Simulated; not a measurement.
Two G0W0 runs on InGa2N3 (Cmc2_1).

Symmetry: Cmc2_1, No. 36, orthorhombic system. Conventional cell: a = 10.009 Å, b = 5.773 Å, c = 5.390 Å, α = 90.00°, β = 90.00°, γ = 90.00°. Nearest to In lie 4 N at 2.18 to 2.19 Å. Ga has 4 N at 1.97 to 1.98 Å nearest. Nearest to N lie 3 Ga at 1.97 to 1.98 Å and 1 In at 2.18 Å. N has 2 Ga at 1.97 Å and 2 In at 2.18 to 2.19 Å nearest. Farther neighbours and most contacts between anions are not listed.

```xyz
12
Lattice="5.0043 -2.8865 0.0000 5.0043 2.8865 0.0000 0.0000 0.0000 5.3903" Properties=species:S:1:pos:R:3 pbc="T T T"
In    5.0043    1.0088    5.3348
In    5.0043   -1.0088    2.6396
Ga    1.7062    0.9432    5.3503
Ga    8.3025    0.9432    5.3503
Ga    8.3025   -0.9432    2.6551
Ga    1.7062   -0.9432    2.6551
N     1.8041    0.8857    1.9345
N     8.2046    0.8857    1.9345
N     8.2046   -0.8857    4.6296
N     1.8041   -0.8857    4.6296
N     5.0043    1.1116    2.1313
N     5.0043   -1.1116    4.8264
```

The cell and positions are those that the Materials Project relaxed with its own functionals (PBE, PBE+U or r2SCAN), kept fixed.

The first (start PBE, 3×3×2 mesh, 649 empty bands, screening to 150 eV, PAW set soft_1 files; 1 × NVIDIA H100 80GB HBM3 (shared by 6 runs) with 2 threads of AMD EPYC 7R13 (Zen 3), shared host) gave, on its mesh: starting gap 0.89 eV, G0W0 gap 1.53 eV, RPA ε∞ (mean) 16.84, 37 s.

The second changes start from PBE to PBE with 35 % screened exact exchange. What does it give?

It gave: starting gap 2.48 eV, G0W0 gap 2.49 eV, RPA ε∞ (mean) 5.03, 2.2 min. The G0W0 gap moves by +0.96 eV, +1.59 eV from the start and −0.63 eV from the correction. Σc changes by −0.41 eV at the valence top and +0.04 eV at the conduction bottom, and Σx − Vxc between them by −1.08 eV.

Limits: not at the basis limit; no spin-orbit coupling; coarse k mesh.

[Paths, hosts, dates, memory and timing lines, banners, echoed tables and standing remarks are left out of the program output.]

[Logs are printed without paths, hosts, clocks, repeated set-up lines and the standing remarks that a program may print on its own settings, such as how far it seeks lower states.]

[Runs of the session that timed out or met a known fault of the program may be left out.]

[Cells called generated may have been cut or substituted from an entry of the Crystallography Open Database or the Materials Project.]

[Hosts, paths, dates, database ids (printed as entryN), source tags and the programs' standing remarks are cut or masked in the printed files.]
